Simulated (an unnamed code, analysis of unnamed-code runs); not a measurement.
**Charge state 0 of V_Mg in MgB2C2 (Pnnm)**

Wanted: the geometry of V_Mg at charge 0 in MgB2C2 (Pnnm), and the states that it brings. We take a cell of 60 host atoms with 1 Mg taken out.

Program: the unnamed code. Level of theory: plane-wave PAW DFT, PBEsol; relaxation and single points of a defect supercell. Results are calculated unless marked as measured.

## (1) The starting structure

The cell holds 59 atoms: 11 Mg, 24 B and 24 C. Its edges and angles: a = 8.528 Å, b = 8.528 Å, c = 8.298 Å, α = 90.0°, β = 90.0°, γ = 65.6°. It derives from MgB2C2 (space group Pnnm). Nearest the centre at fractional (0.500, 0.500, 0.667): C35 at 2.33 Å, C34 at 2.33 Å, C54 at 2.33 Å, C53 at 2.33 Å, C56 at 2.39 Å, C59 at 2.39 Å, B51 at 2.42 Å, B48 at 2.42 Å.

The host's dielectric constants go in as inputs: (10.49, 6.47, 9.36) for the electrons alone, (15.97, 10.30, 13.23) with the ions, from a response run on this crystal (DFPT, PBEsol) at that run's own cell.

The cell's shortest repeat is 8.3 Å.

## (2) Geometry, PBEsol

Random displacements of about 0.05 Å break the site symmetry at the start, so that the relaxation can reach a distorted minimum if there is one. Forces are taken at the zone centre alone.

The input, q0.relax_smeared/input.yaml:

```yaml
crystal:
  lattice:
    - [4.61713647, 7.17054466, 0.0]
    - [-4.61713647, 7.17054466, 0.0]
    - [0.0, 0.0, 8.29776874]
  atoms:
    - { symbol: Mg, position: [0.0, 0.5, 0.16666667] }
    - { symbol: Mg, position: [0.5, 0.0, 0.16666667] }
    - { symbol: Mg, position: [0.0, 0.0, 0.0] }
    - { symbol: Mg, position: [0.5, 0.5, 0.0] }
    - { symbol: B, position: [0.30686821, 0.42273103, 0.16666667] }
    - { symbol: B, position: [0.80686821, 0.92273103, 0.16666667] }
    - { symbol: B, position: [0.19313179, 0.07726897, 0.16666667] }
    - { symbol: B, position: [0.69313179, 0.57726897, 0.16666667] }
    - { symbol: B, position: [0.42273103, 0.80686821, 0.0] }
    - { symbol: B, position: [0.92273103, 0.30686821, 0.0] }
    - { symbol: B, position: [0.07726897, 0.69313179, 0.0] }
    - { symbol: B, position: [0.57726897, 0.19313179, 0.0] }
    - { symbol: C, position: [0.002565, 0.21825059, 0.16666667] }
    - { symbol: C, position: [0.502565, 0.71825059, 0.16666667] }
    - { symbol: C, position: [0.497435, 0.28174941, 0.16666667] }
    - { symbol: C, position: [0.997435, 0.78174941, 0.16666667] }
    - { symbol: C, position: [0.21825059, 0.502565, 0.0] }
    - { symbol: C, position: [0.71825059, 0.002565, 0.0] }
    - { symbol: C, position: [0.28174941, 0.997435, 0.0] }
    - { symbol: C, position: [0.78174941, 0.497435, 0.0] }
    - { symbol: Mg, position: [0.0, 0.5, 0.5] }
    - { symbol: Mg, position: [0.5, 0.0, 0.5] }
    - { symbol: Mg, position: [0.0, 0.0, 0.33333333] }
    - { symbol: Mg, position: [0.5, 0.5, 0.33333333] }
    - { symbol: B, position: [0.30686821, 0.42273103, 0.5] }
    - { symbol: B, position: [0.80686821, 0.92273103, 0.5] }
    - { symbol: B, position: [0.19313179, 0.07726897, 0.5] }
    - { symbol: B, position: [0.69313179, 0.57726897, 0.5] }
    - { symbol: B, position: [0.42273103, 0.80686821, 0.33333333] }
    - { symbol: B, position: [0.92273103, 0.30686821, 0.33333333] }
    - { symbol: B, position: [0.07726897, 0.69313179, 0.33333333] }
    - { symbol: B, position: [0.57726897, 0.19313179, 0.33333333] }
    - { symbol: C, position: [0.002565, 0.21825059, 0.5] }
    - { symbol: C, position: [0.502565, 0.71825059, 0.5] }
    - { symbol: C, position: [0.497435, 0.28174941, 0.5] }
    - { symbol: C, position: [0.997435, 0.78174941, 0.5] }
    - { symbol: C, position: [0.21825059, 0.502565, 0.33333333] }
    - { symbol: C, position: [0.71825059, 0.002565, 0.33333333] }
    - { symbol: C, position: [0.28174941, 0.997435, 0.33333333] }
    - { symbol: C, position: [0.78174941, 0.497435, 0.33333333] }
    - { symbol: Mg, position: [0.0, 0.5, 0.83333333] }
    - { symbol: Mg, position: [0.5, 0.0, 0.83333333] }
    - { symbol: Mg, position: [0.0, 0.0, 0.66666667] }
    - { symbol: B, position: [0.30686821, 0.42273103, 0.83333333] }
    - { symbol: B, position: [0.80686821, 0.92273103, 0.83333333] }
    - { symbol: B, position: [0.19313179, 0.07726897, 0.83333333] }
    - { symbol: B, position: [0.69313179, 0.57726897, 0.83333333] }
    - { symbol: B, position: [0.42273103, 0.80686821, 0.66666667] }
    - { symbol: B, position: [0.92273103, 0.30686821, 0.66666667] }
    - { symbol: B, position: [0.07726897, 0.69313179, 0.66666667] }
    - { symbol: B, position: [0.57726897, 0.19313179, 0.66666667] }
    - { symbol: C, position: [0.002565, 0.21825059, 0.83333333] }
    - { symbol: C, position: [0.502565, 0.71825059, 0.83333333] }
    - { symbol: C, position: [0.497435, 0.28174941, 0.83333333] }
    - { symbol: C, position: [0.997435, 0.78174941, 0.83333333] }
    - { symbol: C, position: [0.21825059, 0.502565, 0.66666667] }
    - { symbol: C, position: [0.71825059, 0.002565, 0.66666667] }
    - { symbol: C, position: [0.28174941, 0.997435, 0.66666667] }
    - { symbol: C, position: [0.78174941, 0.497435, 0.66666667] }
  host:
    repeats: [1, 1, 3]
    atoms:
      - { symbol: Mg, position: [0.0, 0.5, 0.5] }
      - { symbol: Mg, position: [0.5, 0.0, 0.5] }
      # ... 18 more atoms of the perfect host
basis:
  ecutwfc: 420
  xc_grid: 2
hamiltonian:
  xc: pbesol
  pseudopotentials: { kind: paw, paw: { folder: soft_1 }, xc_functional: pbe }
kpoints:
  mp_grid: { grid: [1, 1, 1] }
scf:
  occupations: { method: fermi_dirac, width: 0.01 }
  max_iter: 100
output:
  forces: true
  charged_corrections:
    epsilon: [10.49, 6.47, 9.36]
    static_epsilon: [15.97, 10.3, 13.23]
    defect_position: [0.5, 0.5, 0.666667]
relax:
  f_tol: 0.01
  max_steps: 80
  random_displacement: { amplitude: 0.05, seed: 5792 }
checkpoint:
  write: "../q0.relax_smeared.run"
  compress: false
  write_wavefunctions: true
  write_every: 100000
```

Started as:

```console
$ dft run input.yaml --threads 4 --pin off --max-ram 7536MiB --backend cpu --events-out ev --progress --plain --runs-dir out
```

Numbers of over 12 decimals in the logs are rounded to 6 here.

What it wrote:

```text
[... repeated set-up lines and file paths are left out, and long positions are rounded to six places ...]
Engine: dft, aarch64-unknown-linux-gnu
Pseudopotentials: kind: paw
Pseudopotential: Mg, paw, valence charge 10, recommended cutoff 420 eV (normal), soft_1/Mg.paw
Pseudopotential: B, paw, valence charge 3, recommended cutoff 420 eV (normal), soft_1/B.paw
Pseudopotential: C, paw, valence charge 4, recommended cutoff 420 eV (normal), soft_1/C.paw
Functional definition: PBEsol
  exchange = pbesol_x
  correlation = pbesol_c
Crystal: 59 atoms, lattice volume = 549.435 Å³
Basis set: ecut = 420 eV, 10723 PW (Γ), exchange–correlation on 120×120×120 points (8 copies of the dense FFT grid, shifted against one another)
Bands: 198, of which v1, the nominal top of the filled ones, is band 139 counted from 1 (138 counted from 0)
Symmetry: 1 space group operations
k-points: 1
Non-local potential: Mg, projectors of the file, l = 0: 3, l = 1: 2, l = 2: 1
Non-local potential: B, projectors of the file, l = 0: 2, l = 1: 2, l = 2: 1
Non-local potential: C, projectors of the file, l = 0: 2, l = 1: 2, l = 2: 1
PAW form: soft (Blöchl's): semilocal exchange-correlation on the pseudo side does not see the compensation charge
PAW frozen core: Mg, regenerated for the run's functional, and the local potential with it (the file was generated under x = pbe(κ = 0.804, μ = 0.219515), c = pbe(β = 0.066725))
PAW frozen core: B, regenerated for the run's functional, and the local potential with it (the file was generated under x = pbe(κ = 0.804, μ = 0.219515), c = pbe(β = 0.066725))
PAW frozen core: C, regenerated for the run's functional, and the local potential with it (the file was generated under x = pbe(κ = 0.804, μ = 0.219515), c = pbe(β = 0.066725))
PAW one-centre angular grid: Mg, 110 points (default); XC on 64 Gauss nodes
PAW one-centre angular grid: B, 110 points (default); XC on 64 Gauss nodes
PAW one-centre angular grid: C, 110 points (default); XC on 64 Gauss nodes
Initial density: superposition of atomic densities (chi_scale 0.1, normalization cell, long waves kept (reshape's long-wave potential 0.19 eV rms))
Initial wavefunctions: pseudopotential atomic-orbital guess
Functional: x = pbesol(κ = 0.804, μ = 0.123457), c = pbesol(β = 0.046)
SCF iter   1: F=—  HF=-30648.286000 eV  |F-HF|=—  |Δ(HF+E_count)|=         —  Δρ=1.08e-1  dr2=7.93e1  ethr=3.10e-3  ⟨swp⟩=6.0  Hψ=841  notcnv=0  defer=19
preconditioner: auto → Resta (q_TF=auto, 2.435 Å⁻¹)  ε∞=3.9  [insulator: Δε(μ)=0.194 eV  Ē_g=12.929 eV  σ=0.010 eV  W_gap=1.00  n_scr=148 (ndim 8)  ℏωp=21.8 eV  f_vac=0.000  D(μ)=0.02/eV (n_scr^D=0)  ε∞_Penn≈3.9]
SCF iter   2: F=—  HF=-30628.637107 eV  |F-HF|=—  |Δ(HF+E_count)|=    1.96e1  Δρ=5.21e-2  dr2=1.93e1  ethr=3.10e-3  ⟨swp⟩=2.0  Hψ=328  notcnv=0  defer=53
SCF iter   3: F=—  HF=-30621.994694 eV  |F-HF|=—  |Δ(HF+E_count)|=    6.64e0  Δρ=7.84e-3  dr2=5.47e-1  ethr=3.10e-3  ⟨swp⟩=4.0  Hψ=250  notcnv=0  defer=53
SCF iter   4: F=—  HF=-30621.892413 eV  |F-HF|=—  |Δ(HF+E_count)|=   1.02e-1  Δρ=2.03e-3  dr2=2.55e-2  ethr=1.97e-4  ⟨swp⟩=5.0  Hψ=312  notcnv=0  defer=52
SCF iter   5: F=—  HF=-30621.899737 eV  |F-HF|=—  |Δ(HF+E_count)|=   7.32e-3  Δρ=5.14e-4  dr2=1.99e-3  ethr=9.18e-6  ⟨swp⟩=2.0  Hψ=233  notcnv=0  defer=52
SCF iter   6: F=—  HF=-30621.901167 eV  |F-HF|=—  |Δ(HF+E_count)|=   1.43e-3  Δρ=1.18e-4  dr2=9.20e-5  ethr=7.17e-7  ⟨swp⟩=2.0  Hψ=336  notcnv=0  defer=52
SCF iter   7: F=—  HF=-30621.901217 eV  |F-HF|=—  |Δ(HF+E_count)|=   4.91e-5  Δρ=3.46e-5  dr2=5.43e-6  ethr=3.31e-8  ⟨swp⟩=2.0  Hψ=277  notcnv=0  defer=52
SCF iter   8: F=-30621.901217 eV  HF=-30621.901217 eV  |F-HF|=5.59e-8  |Δ(HF+E_count)|=   8.66e-7  Δρ=6.44e-6  dr2=2.70e-7  ethr=8.99e-10  ⟨swp⟩=4.0  Hψ=577  notcnv=0
SCF 1 converged in 8 iterations: F = -30621.901217 eV  dr2 = 2.70e-7
  greatest PAW one-centre occupation: 1.000 electrons in one spin orbital (limit 2), on the Mg atom at site 20 (counted from 0), in its partial waves of l = 0
relax step   1: F+E_penalty+E_count = -30621.90121732 eV  Δ(F+E_penalty+E_count) = +0.000e0 eV  max|allowed force component| = 3.000e0 eV/Å  Δτ_max = 0.0000 Å  (8 SCF iters, dr2 threshold 2.50e-6 eV, accepted)
[... the SCF cycles and remarks between the steps are left out from here to the last step ...]
relax step   2: F+E_penalty+E_count = -30623.55806417 eV  Δ(F+E_penalty+E_count) = -1.657e0 eV  max|allowed force component| = 1.484e0 eV/Å  Δτ_max = 0.1028 Å  (6 SCF iters, dr2 threshold 1.00e-4 eV, accepted)
relax step   3: F+E_penalty+E_count = -30624.08325557 eV  Δ(F+E_penalty+E_count) = -5.252e-1 eV  max|allowed force component| = 1.960e-1 eV/Å  Δτ_max = 0.0704 Å  (6 SCF iters, dr2 threshold 1.00e-4 eV, accepted)
relax step   4: F+E_penalty+E_count = -30624.09716879 eV  Δ(F+E_penalty+E_count) = -1.391e-2 eV  max|allowed force component| = 6.801e-2 eV/Å  Δτ_max = 0.0305 Å  (6 SCF iters, dr2 threshold 2.40e-6 eV, accepted)
relax step   5: F+E_penalty+E_count = -30624.09969600 eV  Δ(F+E_penalty+E_count) = -2.527e-3 eV  max|allowed force component| = 2.152e-2 eV/Å  Δτ_max = 0.0089 Å  (6 SCF iters, dr2 threshold 2.89e-7 eV, accepted)
SCF iter   1: F=—  HF=-30624.099902 eV  |F-HF|=—  |Δ(HF+E_count)|=         —  Δρ=1.96e-4  dr2=2.25e-4  ethr=8.28e-7  ⟨swp⟩=4.0  Hψ=422  notcnv=0  defer=55
SCF iter   2: F=—  HF=-30624.099844 eV  |F-HF|=—  |Δ(HF+E_count)|=   5.73e-5  Δρ=9.63e-5  dr2=4.30e-5  ethr=8.09e-8  ⟨swp⟩=1.0  Hψ=228  notcnv=0  defer=55
SCF iter   3: F=—  HF=-30624.099808 eV  |F-HF|=—  |Δ(HF+E_count)|=   3.64e-5  Δρ=1.23e-5  dr2=8.09e-7  ethr=1.55e-8  ⟨swp⟩=2.0  Hψ=233  notcnv=0  defer=55
iter 4 did not close the SCF: its close was put off for the readings that it lacked (scf_convergence_deferred on its scf_iter line)
SCF iter   4: F=-30624.099808 eV  HF=-30624.099808 eV  |F-HF|=6.94e-9  |Δ(HF+E_count)|=   1.13e-7  Δρ=1.99e-6  dr2=3.39e-8  ethr=2.91e-10  ⟨swp⟩=2.0  Hψ=237  notcnv=0  defer=55
iter 5 did not close the SCF: its close was put off for the readings that it lacked (scf_convergence_deferred on its scf_iter line)
SCF iter   5: F=-30624.099808 eV  HF=-30624.099808 eV  |F-HF|=1.42e-10  |Δ(HF+E_count)|=   1.98e-9  Δρ=5.40e-7  dr2=2.82e-9  ethr=1.22e-11  ⟨swp⟩=2.0  Hψ=238  notcnv=0  defer=55
SCF iter   6: F=-30624.099808 eV  HF=-30624.099808 eV  |F-HF|=8.00e-11  |Δ(HF+E_count)|=  7.71e-10  Δρ=1.40e-7  dr2=1.31e-10  ethr=1.01e-12  ⟨swp⟩=2.0  Hψ=474  notcnv=0
SCF 6 converged in 6 iterations: F = -30624.099808 eV  dr2 = 1.31e-10
relax step   6: F+E_penalty+E_count = -30624.09980770 eV  Δ(F+E_penalty+E_count) = -1.117e-4 eV  max|allowed force component| = 2.760e-3 eV/Å  Δτ_max = 0.0016 Å  (6 SCF iters, accepted)
NSCF: frozen V_eff on 1 k-points
the band table was solved once a step of the walk had ended and its energy, with any forces and stress, was formed, with the checks that follow a solve (915 applications of the Hamiltonian). They found nothing against the state; [...]
SCF converged after 6 iterations
Free energy (F): -30624.099808 eV
Harris-Foulkes:  -30624.099808 eV  (|F-HF|=8.00e-11)
Internal energy: -30624.099808 eV  (E = F + TS)
E sigma→0 (E₀):  -30624.099808 eV
Fermi energy:    7.505235 eV
--- Per-component energies (eV) ---
  E_band       = -3440.708104
  E_kinetic    = 4070.464879
  E_local      = -22514.192510  (includes V_loc(G=0)·N_el)
  E_nonlocal   = 2904.646051
  E_hartree    = 7748.630262
  E_xc         = -2204.659534
  E_vxc        = -2701.571124  (∫ρ·V_xc dr)
  E_paw        = -7285.847206  (= ΣΔE_a)
  E_vpaw       = -697.314949  (= ΣTr[D̂ρ^β])
  E_aug_tail   = -0.000915  (compensation charges beyond the density's cutoff)
  E_ewald      = -13344.647793
  E_core_change = 1.506959  (= ΣΔE_core)
  E_smearing   = -0.000000  (= −TS)
  E_closure    = -0.000000  (closes the sum)
  Σ components = -30624.099808   (vs F -30624.099808, Δ=0.00e0)
--- Forces (eV/Å), atoms counted from 1 ---
  atom   1  Mg     0.00031133    -0.00047797    -0.00022613
  atom   2  Mg     0.00019983    -0.00001926    -0.00002944
  [... 22 atoms left out ...]
  atom  25  B     -0.00007420     0.00017007    -0.00160721
  [... 2 atoms left out ...]
  atom  28  B     -0.00023229    -0.00016406    -0.00213479
  [... 5 atoms left out ...]
  atom  34  C      0.00275995    -0.00050493     0.00101871
  atom  35  C     -0.00052519    -0.00028743     0.00195022
  [... 12 atoms left out ...]
  atom  48  B      0.00109242     0.00109800    -0.00128044
  [... 2 atoms left out ...]
  atom  51  B     -0.00168575     0.00094734    -0.00122632
  [... 1 atom left out ...]
  atom  53  C      0.00064258     0.00020072     0.00094424
  atom  54  C      0.00118473    -0.00055281     0.00037224
  [... 1 atom left out ...]
  atom  56  C      0.00048860    -0.00033055     0.00106321
  [... 2 atoms left out ...]
  atom  59  C     -0.00009906     0.00087003     0.00138667
  max |Σ_I F_I| component: 3.71e-6 eV/Å
--- Band table (eV) ---
  k-point 0: bands = ["-67.2574", "-67.2543", "-67.2534", "-67.2305", [... 190 left out ...] "16.5259", "16.5318", "16.5532", "16.6120"]
--- Relaxed structure (6 steps of the walk, 6 accepted, 0 SCFs on fresh bases) ---
  F+E_penalty+E_count = -30624.09980770 eV   max|allowed force component| = 2.760e-3 eV/Å
  atoms:
    - { symbol: Mg, position: [0.001243, 0.498591, 0.166385] }
    - { symbol: Mg, position: [0.501241, -0.001446, 0.166381] }
    [... 22 atoms left out ...]
    - { symbol: B, position: [0.301336, 0.428387, 0.502478] }
    [... 2 atoms left out ...]
    - { symbol: B, position: [0.701173, 0.568730, 0.502489] }
    [... 5 atoms left out ...]
    - { symbol: C, position: [0.511857, 0.717515, 0.499506] }
    - { symbol: C, position: [0.490634, 0.279601, 0.499496] }
    [... 12 atoms left out ...]
    - { symbol: B, position: [0.434373, 0.791307, 0.666387] }
    [... 2 atoms left out ...]
    - { symbol: B, position: [0.568103, 0.205780, 0.666380] }
    [... 1 atom left out ...]
    - { symbol: C, position: [0.511871, 0.717498, 0.833255] }
    - { symbol: C, position: [0.490615, 0.279611, 0.833251] }
    [... 1 atom left out ...]
    - { symbol: C, position: [0.213497, 0.502278, 0.666375] }
    [... 2 atoms left out ...]
    - { symbol: C, position: [0.789004, 0.494845, 0.666381] }
```

The job ended after 28 s (4 threads of Arm Neoverse V1, shared host; peak memory 0.68 GiB).

Relaxation path:

| step | energy less that of the first step (eV) | largest force component (eV/Å) |
| --- | --- | --- |
| 1 | 0.0000 | 3.0003 |
| 2 | -1.6568 | 1.4842 |
| 3 | -2.1820 | 0.1960 |
| 4 | -2.1960 | 0.0680 |
| 5 | -2.1985 | 0.0215 |
| 6 | -2.1986 | 0.0028 |

The atoms that moved most (Å, from the sites as typed, ahead of the random displacement, the mean shift of all atoms taken out):

| atom | dx | dy | dz | length |
| --- | --- | --- | --- | --- |
| Mg4 | 0.000 | 0.000 | -0.152 | 0.152 |
| Mg24 | 0.000 | 0.000 | 0.151 | 0.151 |
| B48 | 0.113 | -0.027 | 0.000 | 0.116 |
| B51 | -0.113 | 0.026 | 0.000 | 0.116 |
| B9 | 0.083 | 0.026 | -0.005 | 0.087 |
| B12 | -0.083 | -0.026 | -0.005 | 0.087 |
| B29 | 0.083 | 0.026 | 0.005 | 0.087 |
| B32 | -0.083 | -0.026 | 0.005 | 0.087 |

The largest force component ends at 0.0028 eV/Å, within the tolerance of 0.01 eV/Å. The energy fell by 2.20 eV, counted from the randomly displaced start.

Neighbours of the ideal centre at the end:

| atom | distance (Å) |
| --- | --- |
| B48 | 2.310 |
| B51 | 2.330 |
| C53 | 2.349 |
| C34 | 2.352 |
| C54 | 2.361 |
| C35 | 2.364 |
| C56 | 2.435 |
| B44 | 2.438 |
| B25 | 2.441 |
| B47 | 2.442 |
| B28 | 2.444 |
| C59 | 2.447 |

(Part 1 of 2 ends here.)

[Logs are printed without paths, hosts, clocks, repeated set-up lines and the standing remarks that a program may print on its own settings, such as how far it seeks lower states.]

[Hosts, paths, dates, database ids (printed as entryN), source tags and the programs' standing remarks are cut or masked in the printed files.]

[A defect's name tells the site on which it was built; relaxed atoms can leave that site.]

[For some hosts the program warned that the k-mesh of the response run may be too coarse for force constants and the static dielectric constant; such warnings are not shown here.]
